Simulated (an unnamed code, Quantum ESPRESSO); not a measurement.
# BeSe: band edges in two programs

Wanted: the same band-edge quantities of BeSe from two programs at one cell.

Calculated with Quantum ESPRESSO 7.5 and the unnamed code; DFT LDA, scalar-relativistic, plane waves, GBRV ultrasoft pseudopotentials, in the first sound run; inputs show where later runs differ.

The database entry behind the starting cell differs from later determinations by our own check (about 1.3 % short), so it need not match the best structure at ambient conditions.

## 1. Set-up

Symmetry: F-43m, No. 216, cubic system. Conventional cell: a = 5.085 Å, b = 5.085 Å, c = 5.085 Å, α = 90.00°, β = 90.00°, γ = 90.00°. Nearest to Be lie 4 Se at 2.20 Å. Se has 4 Be at 2.20 Å nearest. Farther neighbours and most contacts between anions are not listed.

## 2. Ground state, Quantum ESPRESSO

The self-consistent density of the unstrained cell, on which its band runs build.

File scf.in:

```
&control
   calculation = 'scf'
   prefix = 'x'
   outdir = './tmp'
   pseudo_dir = './pseudo'
   tprnfor = .true.
   tstress = .true.
/
&system
   ibrav = 0
   nat = 2
   ntyp = 2
   ecutwfc = 45.0
   ecutrho = 270.0
   occupations = 'fixed'
   nbnd = 7
/
&electrons
   conv_thr = 1.0d-12
   mixing_beta = 0.7
   electron_maxstep = 100
/
ATOMIC_SPECIES
 Be      9.0122  Be.upf
 Se     78.9710  Se.upf
CELL_PARAMETERS angstrom
     0.000000000    2.542290231    2.542290231
     2.542290231    0.000000000    2.542290231
     2.542290231    2.542290231    0.000000000
ATOMIC_POSITIONS crystal
 Be     0.000000000   0.000000000   0.000000000
 Se     0.250000000   0.250000000   0.250000000
K_POINTS automatic
 8 8 8 0 0 0
```

Run with:

```
> OMP_NUM_THREADS=1 mpirun -n 4 pw.x -nk 4 -in scf.in > scf.out
```

Output:

```text
Program PWSCF v.7.5

     This program is part of the open-source Quantum ESPRESSO suite
     for quantum simulation of materials; please cite
         "P. Giannozzi et al., J. Phys.:Condens. Matter 21 395502 (2009);
         "P. Giannozzi et al., J. Phys.:Condens. Matter 29 465901 (2017);
         "P. Giannozzi et al., J. Chem. Phys. 152 154105 (2020);
     in publications or presentations arising from this work. More details at

     Message from routine setup:
     using ibrav=0 with symmetry is DISCOURAGED, use correct ibrav instead

     G-vector sticks info
     --------------------
     sticks:   dense  smooth     PW     G-vecs:    dense   smooth      PW
     Sum         847     583    187                16529     9185    1639

     Using Slab Decomposition

     bravais-lattice index     =            0
     lattice parameter (alat)  =       6.7942  a.u.
     unit-cell volume          =     221.7696 (a.u.)^3
     number of atoms/cell      =            2
     number of atomic types    =            2
     number of electrons       =        10.00
     number of Kohn-Sham states=            7
     kinetic-energy cutoff     =      45.0000  Ry
     charge density cutoff     =     270.0000  Ry
     scf convergence threshold =      1.0E-12
     mixing beta               =       0.7000
     number of iterations used =            8  plain     mixing
     Exchange-correlation= SLA  PZ   NOGX NOGC
                           (   1   1   0   0   0   0   0)

     celldm(1)=   6.794210  celldm(2)=   0.000000  celldm(3)=   0.000000
     celldm(4)=   0.000000  celldm(5)=   0.000000  celldm(6)=   0.000000

     crystal axes: (cart. coord. in units of alat)
               a(1) = (   0.000000   0.707107   0.707107 )
               a(2) = (   0.707107   0.000000   0.707107 )
               a(3) = (   0.707107   0.707107   0.000000 )

     reciprocal axes: (cart. coord. in units 2 pi/alat)
               b(1) = ( -0.707107  0.707107  0.707107 )
               b(2) = (  0.707107 -0.707107  0.707107 )
               b(3) = (  0.707107  0.707107 -0.707107 )

     PseudoPot. # 1 for Be read from file:
     ./pseudo/Be.upf
     Pseudo is Ultrasoft, Zval =  4.0
     Using radial grid of  769 points,  6 beta functions with:
                l(1) =   0
                l(2) =   0
                l(3) =   0
                l(4) =   1
                l(5) =   1
                l(6) =   2
     Q(r) pseudized with 10 coefficients,  rinner =    1.000   1.000   1.000
                                                       1.000   1.000

     PseudoPot. # 2 for Se read from file:
     ./pseudo/Se.upf
     Pseudo is Ultrasoft + core correction, Zval =  6.0
     Using radial grid of  877 points,  6 beta functions with:
                l(1) =   0
                l(2) =   0
                l(3) =   1
                l(4) =   1
                l(5) =   2
                l(6) =   2
     Q(r) pseudized with  8 coefficients,  rinner =    1.300   1.300   1.300
                                                       1.300   1.300

     atomic species   valence    mass     pseudopotential
     Be                4.00     9.01220     Be( 1.00)
     Se                6.00    78.97100     Se( 1.00)

     24 Sym. Ops. (no inversion) found

   Cartesian axes

     site n.     atom                  positions (alat units)
         1        Be     tau(   1) = (   0.0000000   0.0000000   0.0000000  )
         2        Se     tau(   2) = (   0.3535534   0.3535534   0.3535534  )

     number of k points=    29
                       cart. coord. in units 2pi/alat
        k(    1) = (   0.0000000   0.0000000   0.0000000), wk =   0.0039062
        k(    2) = (   0.0883883   0.0883883  -0.0883883), wk =   0.0312500
        k(    3) = (   0.1767767   0.1767767  -0.1767767), wk =   0.0312500
        k(    4) = (   0.2651650   0.2651650  -0.2651650), wk =   0.0312500
        k(    5) = (  -0.3535534  -0.3535534   0.3535534), wk =   0.0156250
        k(    6) = (   0.1767767   0.0000000   0.0000000), wk =   0.0234375
        k(    7) = (   0.2651650   0.0883883  -0.0883883), wk =   0.0937500
        k(    8) = (   0.3535534   0.1767767  -0.1767767), wk =   0.0937500
        k(    9) = (  -0.2651650  -0.4419417   0.4419417), wk =   0.0937500
        k(   10) = (  -0.1767767  -0.3535534   0.3535534), wk =   0.0937500
        k(   11) = (  -0.0883883  -0.2651650   0.2651650), wk =   0.0937500
        k(   12) = (   0.0000000  -0.1767767   0.1767767), wk =   0.0468750
        k(   13) = (   0.3535534   0.0000000   0.0000000), wk =   0.0234375
        k(   14) = (   0.4419417   0.0883883  -0.0883883), wk =   0.0937500
        k(   15) = (  -0.1767767  -0.5303301   0.5303301), wk =   0.0937500
        k(   16) = (  -0.0883883  -0.4419417   0.4419417), wk =   0.0937500
[...]
k(   22) = (   0.3535534   0.1767767   0.0000000), wk =   0.0937500
        k(   23) = (  -0.2651650  -0.4419417   0.6187184), wk =   0.1875000
        k(   24) = (  -0.1767767  -0.3535534   0.5303301), wk =   0.0937500
        k(   25) = (  -0.1767767  -0.5303301   0.7071068), wk =   0.0937500
        k(   26) = (  -0.0883883  -0.4419417   0.6187184), wk =   0.1875000
        k(   27) = (   0.0000000  -0.3535534   0.5303301), wk =   0.0937500
        k(   28) = (  -0.7071068   0.1767767  -0.0000000), wk =   0.0468750
        k(   29) = (  -0.7071068   0.3535534   0.0000000), wk =   0.0234375

     Dense  grid:    16529 G-vectors     FFT dimensions: (  36,  36,  36)

     Smooth grid:     9185 G-vectors     FFT dimensions: (  30,  30,  30)

     Initial potential from superposition of free atoms

     starting charge       9.9998, renormalised to      10.0000
     Starting wfcs are    9 randomized atomic wfcs

     per-process dynamical memory:    18.0 Mb

     Self-consistent Calculation

     iteration #  1     ecut=    45.00 Ry     beta= 0.70
     Davidson diagonalization with overlap
     ethr =  1.00E-02,  avg # of iterations =  2.9

     Threshold (ethr) on eigenvalues was too large:
     Diagonalizing with lowered threshold

     Davidson diagonalization with overlap
     ethr =  3.42E-04,  avg # of iterations =  1.8

     total energy              =     -71.30030113 Ry
     estimated scf accuracy    <       0.03599195 Ry

     iteration #  2     ecut=    45.00 Ry     beta= 0.70
     Davidson diagonalization with overlap
     ethr =  3.60E-04,  avg # of iterations =  1.2

     total energy              =     -71.30259325 Ry
     estimated scf accuracy    <       0.00093489 Ry

     iteration #  3     ecut=    45.00 Ry     beta= 0.70
     Davidson diagonalization with overlap
     ethr =  9.35E-06,  avg # of iterations =  5.3

     total energy              =     -71.30276612 Ry
     estimated scf accuracy    <       0.00004025 Ry

     iteration #  4     ecut=    45.00 Ry     beta= 0.70
     Davidson diagonalization with overlap
     ethr =  4.02E-07,  avg # of iterations =  4.7

     total energy              =     -71.30279127 Ry
     estimated scf accuracy    <       0.00000309 Ry

     iteration #  5     ecut=    45.00 Ry     beta= 0.70
     Davidson diagonalization with overlap
     ethr =  3.09E-08,  avg # of iterations =  5.1

     total energy              =     -71.30279505 Ry
     estimated scf accuracy    <       0.00000003 Ry

     iteration #  6     ecut=    45.00 Ry     beta= 0.70
     Davidson diagonalization with overlap
     ethr =  3.01E-10,  avg # of iterations =  8.9

     total energy              =     -71.30279523 Ry
     estimated scf accuracy    <          2.4E-09 Ry

     iteration #  7     ecut=    45.00 Ry     beta= 0.70
     Davidson diagonalization with overlap
     ethr =  2.37E-11,  avg # of iterations =  4.5

     total energy              =     -71.30279524 Ry
     estimated scf accuracy    <          1.7E-10 Ry

     iteration #  8     ecut=    45.00 Ry     beta= 0.70
     Davidson diagonalization with overlap
     ethr =  1.70E-12,  avg # of iterations =  4.8

     End of self-consistent calculation

          k = 0.0000 0.0000 0.0000 (  1139 PWs)   bands (ev):

   -92.2814  -8.4724   5.5964   5.5964   5.5964  10.0196  10.5383

          k = 0.0884 0.0884-0.0884 (  1137 PWs)   bands (ev):

   -92.2814  -8.3119   4.2238   5.3711   5.3711  10.1460  10.9045

          k = 0.1768 0.1768-0.1768 (  1131 PWs)   bands (ev):

   -92.2814  -7.8737   2.0501   4.9337   4.9337  10.0826  11.4659

          k = 0.2652 0.2652-0.2652 (  1143 PWs)   bands (ev):

   -92.2814  -7.3286   0.3287   4.5882   4.5882  10.0065  11.5650

          k =-0.3536-0.3536 0.3536 (  1158 PWs)   bands (ev):

   -92.2814  -7.0521  -0.3541   4.4631   4.4631   9.9751  11.5061

          k = 0.1768 0.0000 0.0000 (  1151 PWs)   bands (ev):

   -92.2814  -8.2584   4.4463   4.9417   4.9417   9.9698  11.4472

          k = 0.2652 0.0884-0.0884 (  1130 PWs)   bands (ev):

   -92.2814  -7.9115   2.7052   4.4366   4.6325  10.0631  11.5529

          k = 0.3536 0.1768-0.1768 (  1119 PWs)   bands (ev):

   -92.2813  -7.3903   0.9144   4.1340   4.1362  10.2594  11.7035

          k =-0.2652-0.4419 0.4419 (  1133 PWs)   bands (ev):

   -92.2813  -6.9941  -0.1047   3.6990   4.1340  10.3537  11.6267

          k =-0.1768-0.3536 0.3536 (  1131 PWs)   bands (ev):

   -92.2814  -7.0881   0.1186   3.5156   4.4199  10.5497  11.6990

          k =-0.0884-0.2652 0.2652 (  1124 PWs)   bands (ev):

   -92.2813  -7.5731   1.4466   3.6771   4.8985  10.7162  11.6525

          k = 0.0000-0.1768 0.1768 (  1151 PWs)   bands (ev):

   -92.2814  -8.0577   3.1609   4.3264   5.3386  10.5755  11.0618

          k = 0.3536 0.0000 0.0000 (  1118 PWs)   bands (ev):

   -92.2813  -7.6737   2.5730   3.8573   3.8573   9.2280  11.3647

          k = 0.4419 0.0884-0.0884 (  1128 PWs)   bands (ev):

   -92.2813  -7.2424   1.4099   3.2593   3.5069   9.2732  11.2361

          k =-0.1768-0.5303 0.5303 (  1128 PWs)   bands (ev):

   -92.2813  -6.8381   0.4941   2.4881   3.4942   9.5441  12.7060

          k =-0.0884-0.4419 0.4419 (  1135 PWs)   bands (ev):

   -92.2813  -6.7802   0.4011   2.0138   3.8183   9.9635  13.5835

          k = 0.0000-0.3536 0.3536 (  1125 PWs)   bands (ev):

[...]
k = 0.5303-0.0000 0.0000 (  1126 PWs)   bands (ev):

[...]
k =-0.0884-0.6187 0.6187 (  1131 PWs)   bands (ev):

[...]
k = 0.0000-0.5303 0.5303 (  1136 PWs)   bands (ev):

[...]
k =-0.7071 0.0000 0.0000 (  1138 PWs)   bands (ev):

[...]
k = 0.3536 0.1768 0.0000 (  1117 PWs)   bands (ev):

   -92.2813  -7.5177   1.7989   3.2891   4.3625  10.3029  12.0240

          k =-0.2652-0.4419 0.6187 (  1133 PWs)   bands (ev):

   -92.2813  -7.0419   0.6830   2.7226   3.8690  10.8021  11.6400

          k =-0.1768-0.3536 0.5303 (  1128 PWs)   bands (ev):

   -92.2813  -6.8086   0.1646   2.6149   3.6180  10.9697  11.3309

          k =-0.1768-0.5303 0.7071 (  1129 PWs)   bands (ev):

   -92.2813  -6.8670   0.9025   2.5382   3.0284   9.5856  11.1394

          k =-0.0884-0.4419 0.6187 (  1133 PWs)   bands (ev):

   -92.2813  -6.6219   0.7260   1.7634   2.8381  10.2415  12.5243

          k = 0.0000-0.3536 0.5303 (  1126 PWs)   bands (ev):

   -92.2813  -6.7055   0.7958   1.6071   3.2358  10.8504  12.3644

          k =-0.7071 0.1768-0.0000 (  1134 PWs)   bands (ev):

   -92.2813  -6.5487   0.5893   2.2926   2.4127   9.2428  10.7903

          k =-0.7071 0.3536 0.0000 (  1124 PWs)   bands (ev):

   -92.2813  -6.5283   1.0859   1.5652   2.0962  11.6571  12.7106

     highest occupied, lowest unoccupied level (ev):     5.5964    7.9881

!    total energy              =     -71.30279524 Ry
     estimated scf accuracy    <          7.2E-13 Ry

     The total energy is the sum of the following terms:
     one-electron contribution =     -15.95432048 Ry
     hartree contribution      =       7.66133800 Ry
     xc contribution           =     -34.19087363 Ry
     ewald contribution        =     -28.81893912 Ry

     convergence has been achieved in   8 iterations

     Forces acting on atoms (cartesian axes, Ry/au):

     atom    1 type  1   force =    -0.00000000    0.00000000    0.00000000
     atom    2 type  2   force =     0.00000000    0.00000000    0.00000000

     Total force =     0.000000     Total SCF correction =     0.000000

     Computing stress (Cartesian axis) and pressure

          total   stress  (Ry/bohr**3)                   (kbar)     P=        0.04
   0.00000025   0.00000000   0.00000000            0.04        0.00        0.00
   0.00000000   0.00000025   0.00000000            0.00        0.04        0.00
   0.00000000   0.00000000   0.00000025            0.00        0.00        0.04

     Writing all to output data dir ./tmp/x.save/ :
     XML data file, charge density, pseudopotentials, collected wavefunctions

   JOB DONE.
```

Wall time 2.5 s (4 MPI ranks of Arm Neoverse V2, shared host); peak memory 0.08 GiB.

This step gave:

* free energy: -970.1240 eV
* energy per atom: -485.0620 eV
* volume per atom: 16.43 Å³
* pressure: 0.004 GPa
* gap on the ground-state mesh: 2.392 eV

At this level the gap is 2.39 eV on the k-mesh of the self-consistent run, which can miss the band edges.

[end of part 1 of 4]

[Launcher and loader lines and one remark on files are left out of these logs.]

[Logs are printed without paths, hosts, clocks, repeated set-up lines and the standing remarks that a program may print on its own settings, such as how far it seeks lower states.]

[Hosts, paths, dates, database ids (printed as entryN), source tags and the programs' standing remarks are cut or masked in the printed files.]
